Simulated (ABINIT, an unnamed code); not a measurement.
# ZrSe2 (P-3m1): G0W0 with ABINIT, start to end

Wanted: ground state, empty states, screening and self-energy for ZrSe2 (P-3m1).

Calculated with ABINIT 10.8.3; PBE and many-body steps on it, plane waves.

**What was measured.**

- Gap 1.2 eV: fundamental indirect gap, quoted from earlier experiment; bulk crystal (quoted in “Stress-Tuned Optical Transitions in Layered 1T-MX2 (M= Hf, Zr, Sn; X= S, Se) Crystals”, 2022, arxiv:2210.12074).

## 1. The structure

The structure is trigonal, space group P-3m1 (No. 164). Conventional cell: a = 3.766 Å, b = 3.766 Å, c = 6.150 Å, α = 90.00°, β = 90.00°, γ = 120.00°. Nearest to Zr lie 6 Se at 2.69 Å. Nearest to Se lie 3 Zr at 2.69 Å. Farther neighbours and most contacts between anions are not listed.

 The runs that relaxed it are not among those shown.

## 2. Ground state

This step: ABINIT 10.8.3; DFT, PBE, plane waves, norm-conserving pseudopotentials.

The ground-state density comes first.

Input file run.abi:

```
acell 3*1.0 Angstrom
rprim 
  3.765999999623 0.000000000087 0.000000000000
  -1.882999999887 3.261451670282 0.000000000000
  0.000000000000 0.000000000000 6.150000000000
ntypat 2
znucl 40 34
natom 3
typat 1 2 2
xred 
  -0.000000000000 -0.000000000000 0.000000000000
  0.666666666667 0.333333333333 0.741954167904
  0.333333333333 0.666666666667 0.258045832096
pp_dirpath "pseudos"
pseudos "Zr.upf, Se.upf"
ecut 39
ngkpt 6 6 4
nshiftk 1
shiftk 0 0 0
kptopt 1
chksymbreak 0
nband 27
occopt 1
tolvrs 1e-10
nstep 60
prtwf 0
optforces 0
optstress 0
indata_prefix "in"
outdata_prefix "out"
tmpdata_prefix "tmp"
```

On the command line:

```sh
> OMP_NUM_THREADS=1 mpirun -n 8 abinit run.abi > log
```

Numbers of over 12 decimals in the logs are rounded to 6 here.

The log of the run:

```text
.Version 10.8.3 of ABINIT. v10.8.2 released Aug 2026.

 Symmetries : space group P-3 m 1 (#164); Bravais hP (primitive hexag.)
================================================================================
 Values of the parameters that define the memory need of the present run
     intxc =       0    ionmov =       0      iscf =       7    lmnmax =       6
     lnmax =       6     mgfft =      72  mpssoang =       3    mqgrid =    3268
     natom =       3  nloc_mem =       1    nspden =       1   nspinor =       1
    nsppol =       1      nsym =      12    n1xccc =    2501    ntypat =       2
    occopt =       1   xclevel =       2
-    mband =          27        mffmem =           1         mkmem =           3
       mpw =        5958          nfft =      145800          nkpt =          24
================================================================================
  Rough estimation (10% accuracy) of disk space for files :
================================================================================

--------------------------------------------------------------------------------
------------- Echo of variables that govern the present computation ------------
--------------------------------------------------------------------------------
 -outvars: echo values of preprocessed input variables --------
            acell      1.8897261259E+00  1.8897261259E+00  1.8897261259E+00 Bohr

      chksymbreak           0
             ecut      3.90000000E+01 Hartree
-          fftalg         312

              ixc     -101130
              kpt      0.00000000E+00  0.00000000E+00  0.00000000E+00
                       1.66666667E-01  0.00000000E+00  0.00000000E+00
                       3.33333333E-01  0.00000000E+00  0.00000000E+00
                       5.00000000E-01  0.00000000E+00  0.00000000E+00
                       1.66666667E-01  1.66666667E-01  0.00000000E+00
                       3.33333333E-01  1.66666667E-01  0.00000000E+00
                       3.33333333E-01  3.33333333E-01  0.00000000E+00
                       0.00000000E+00  0.00000000E+00  2.50000000E-01
                       1.66666667E-01  0.00000000E+00  2.50000000E-01
   [... 13 further rows ...]
                       3.33333333E-01  1.66666667E-01  5.00000000E-01
                       3.33333333E-01  3.33333333E-01  5.00000000E-01
         kptrlatt        6    0    0      0    6    0      0    0    4
          kptrlen      4.27002515E+01
P           mkmem           3
            natom           3
            nband          27
            ngfft          45      45      72
             nkpt          24
            nstep          60
             nsym          12
           ntypat           2
              occ      2.000000  2.000000  2.000000  2.000000  2.000000  2.000000
                       2.000000  2.000000  2.000000  2.000000  2.000000  2.000000
                       2.000000  2.000000  2.000000  2.000000  2.000000  2.000000
                       2.000000  2.000000  2.000000  2.000000  0.000000  0.000000
[...]
optforces           0
        optstress           0
            prtwf           0
            rprim      3.7659999996E+00  8.7000000000E-11  0.0000000000E+00
[...]
spgroup         164

           tolvrs      1.00000000E-10

             xred      0.0000000000E+00  0.0000000000E+00  0.0000000000E+00
[...]
znucl       40.00000   34.00000

================================================================================

 chkinp: Checking input parameters for consistency.

================================================================================
== DATASET  1 ==================================================================
-   mpi_nproc: 8, omp_nthreads: 1 (-1 if OMP is not activated)

--- !DatasetInfo
iteration_state: {dtset: 1, }
dimensions: {natom: 3, nkpt: 24, mband: 27, nsppol: 1, nspinor: 1, nspden: 1, mpw: 5958, }
cutoff_energies: {ecut:  39.0, pawecutdg:  -1.0, }
electrons: {nelect:   4.40000000E+01, charge:   0.00000000E+00, occopt:   1.00000000E+00, tsmear:   1.00000000E-02, }

 Real(R)+Recip(G) space primitive vectors, cartesian coordinates (Bohr,Bohr^-1):
 R(1)=  7.1167086  0.0000000  0.0000000  G(1)=  0.1405144  0.0811260  0.0000000
 R(2)= -3.5583543  6.1632504  0.0000000  G(2)=  0.0000000  0.1622520  0.0000000
 R(3)=  0.0000000  0.0000000 11.6218157  G(3)=  0.0000000  0.0000000  0.0860451
 Unit cell volume ucvol=  5.0975674E+02 bohr^3
 Angles (23,13,12)=  9.00000000E+01  9.00000000E+01  1.20000000E+02 degrees

 getcut: wavevector=  0.0000  0.0000  0.0000  ngfft=  45  45  72
         ecut(hartree)=     39.000   => boxcut(ratio)=   2.19926

--- Pseudopotential description ------------------------------------------------
- Zr Generated using ONCVPSP code by D. R. Hamann
- 40.00000  12.00000  171031                  znucl, zion, pspdat
12 -101130 2 -1 1622                          pspcod,pspxc,lmax,lloc,mmax
     nproj     2     2     2
  pspatm : epsatm=   18.79874225
         --- l  ekb(1:nproj) -->
[...]
pspatm: atomic psp has been read  and splines computed

- Se Generated using ONCVPSP code by D. R. Hamann
- 34.00000  16.00000  171031                  znucl, zion, pspdat
12 -101130 2 -1 1214                          pspcod,pspxc,lmax,lloc,mmax
     nproj     2     2     2
  pspatm : epsatm=   29.53331881
         --- l  ekb(1:nproj) -->
[...]
pspatm: atomic psp has been read  and splines computed

   3.42607671E+03                                ecore*ucvol(ha*bohr**3)
--------------------------------------------------------------------------------

_setup2: Arith. and geom. avg. npw (full set) are    5928.035    5928.018

================================================================================

--- !BeginCycle
iteration_state: {dtset: 1, }
solver: {iscf: 7, nstep: 60, nline: 4, wfoptalg: 0, }
tolerances: {tolvrs: 1.00E-10, }

     iter   Etot(hartree)      deltaE(h)  residm     vres2
 ETOT  1  -291.45163769958    -2.915E+02 2.223E+00 8.540E+01
 ETOT  2  -293.23193313459    -1.780E+00 6.225E-02 7.273E+01
 ETOT  3  -293.23913221717    -7.199E-03 7.620E-03 1.199E+01
 ETOT  4  -293.24012678839    -9.946E-04 6.021E-03 5.705E-01
 ETOT  5  -293.24016348632    -3.670E-05 6.863E-03 3.855E-01
 ETOT  6  -293.24018795763    -2.447E-05 3.462E-03 7.563E-03
 ETOT  7  -293.24018851531    -5.577E-07 2.397E-03 2.801E-03
 ETOT  8  -293.24018874881    -2.335E-07 1.473E-03 2.197E-04
 ETOT  9  -293.24018876311    -1.430E-08 4.636E-04 6.294E-06
 ETOT 10  -293.24018876348    -3.739E-10 5.999E-04 5.437E-08
 ETOT 11  -293.24018876349    -5.969E-12 1.532E-04 1.124E-09
 ETOT 12  -293.24018876349     6.821E-13 1.857E-04 7.369E-11

 At SCF step   12       vres2   =  7.37E-11 < tolvrs=  1.00E-10 =>converged.

--- !ResultsGS
iteration_state: {dtset: 1, }
comment   : Summary of ground state results
lattice_vectors:
- [  7.1167086,   0.0000000,   0.0000000, ]
- [ -3.5583543,   6.1632504,   0.0000000, ]
- [  0.0000000,   0.0000000,  11.6218157, ]
lattice_lengths: [   7.11671,    7.11671,   11.62182, ]
lattice_angles: [ 90.000,  90.000, 120.000, ] # degrees, (23, 13, 12)
lattice_volume:   5.0975674E+02
convergence: {deltae:  6.821E-13, res2:  7.369E-11, residm:  1.857E-04, diffor:  0.000E+00, }
etotal    :  -2.93240189E+02
entropy   :   0.00000000E+00
fermie    :   1.97025578E-01
cartesian_stress_tensor: null
pressure_GPa: null
xred      :
- [  0.0000E+00,   0.0000E+00,   0.0000E+00, Zr]
- [  6.6667E-01,   3.3333E-01,   7.4195E-01, Se]
- [  3.3333E-01,   6.6667E-01,   2.5805E-01, Se]
cartesian_forces: null
force_length_stats: {min: null, max: null, mean: null, }

 Integrated electronic density in atomic spheres:
 ------------------------------------------------
 Atom  Sphere_radius  Integrated_density
[...]
3        2.00000         13.27992371
================================================================================

 ----iterations are completed or convergence reached----

 Mean square residual over all n,k,spin=   57.741E-08; max=  18.567E-05
 reduced coordinates (array xred) for    3 atoms
       0.000000000000      0.000000000000      0.000000000000
       0.666666666667      0.333333333333      0.741954167904
       0.333333333333      0.666666666667      0.258045832096
 rms dE/dt=  0.0000E+00; max dE/dt=  0.0000E+00; dE/dt below (all hartree)
    1       0.000000000000      0.000000000000      0.000000000000
    2       0.000000000000      0.000000000000      0.000000000000
    3       0.000000000000      0.000000000000      0.000000000000

 cartesian coordinates (angstrom) at end:
    1      0.000000     0.000000     0.000000
    2      1.883000     1.087151     4.563018
    3     -5.033e-11     2.174301     1.586982
 length scales=  1.889726125908  1.889726125908  1.889726125908 bohr
              =  1.000000000000  1.000000000000  1.000000000000 angstroms
 prteigrs : about to open file out_EIG
 Fermi (or HOMO) energy (hartree) =   0.19703   Average Vxc (hartree)=  -0.37238
 Eigenvalues (hartree) for nkpt=  24  k points:
 kpt#   1, nband= 27, wtk=  0.00694, kpt=  0.0000  0.0000  0.0000 (reduced coord)
  -1.62373   -1.53208   -1.53208   -1.53207   -1.53207   -1.53175   -1.53174   -1.53170
  -1.53170   -1.53170   -1.53170   -0.81708   -0.81279   -0.81279   -0.29275   -0.24557
   0.01848    0.09909    0.09909    0.19560    0.19560    0.19703    0.23442    0.23442
   0.24771    0.34860    0.34896
 prteigrs : prtvol=0 or 1, do not print more k-points.

--- !EnergyTerms
iteration_state     : {dtset: 1, }
comment             : Components of total free energy in Hartree
kinetic             :  1.71074344275812E+02
hartree             :  8.33252713498540E+01
xc                  : -5.84578050620150E+01
Ewald energy        : -1.61913710688917E+02
psp_core            :  6.72100320254484E+00
local_psp           : -2.33206867099453E+02
non_local_psp       : -1.00782424741312E+02
total_energy        : -2.93240188763487E+02
total_energy_eV     : -7.97947203928762E+03
band_energy         : -3.85833811276149E+01

== END DATASET(S) ==============================================================
================================================================================

 -outvars: echo values of variables after computation  --------
           etotal     -2.9324018876E+02
            nband          27
             nkpt          24
          spgroup         164
 [... the other variables as echoed above ...]

 Calculation completed.
```

Elapsed: 22 s, on 8 MPI ranks of Arm Neoverse V2, shared host; peak memory 0.77 GiB; 2.9 min of CPU time.

This step gave:

```
total energy               : -7979.4720 eV
gap                        : 0.1902 eV
k of the valence top       : 0, 0, 0
k of the conduction bottom : 0.5, 0, 0.5
least direct gap           : 1.017 eV
```

The gap is indirect, with the least direct gap 0.83 eV higher.

[end of part 1 of 3]

[Paths, hosts, dates, memory and timing lines, banners, echoed tables and standing remarks are left out of the program output.]

[Logs are printed without paths, hosts, clocks, repeated set-up lines and the standing remarks that a program may print on its own settings, such as how far it seeks lower states.]

[Runs of the session that timed out or met a known fault of the program may be left out.]

[Hosts, paths, dates, database ids (printed as entryN), source tags and the programs' standing remarks are cut or masked in the printed files.]

[G0W0 gaps are taken among the corrected bands and points alone; a level outside them can change the order at an edge.]

[Where the unnamed code stands beside ABINIT at settings called matched, ABINIT's density can come from a denser mesh and the files from another edition; pairs whose starting gaps differed by over 0.03 eV were left out, so agreement reads better than it is.]
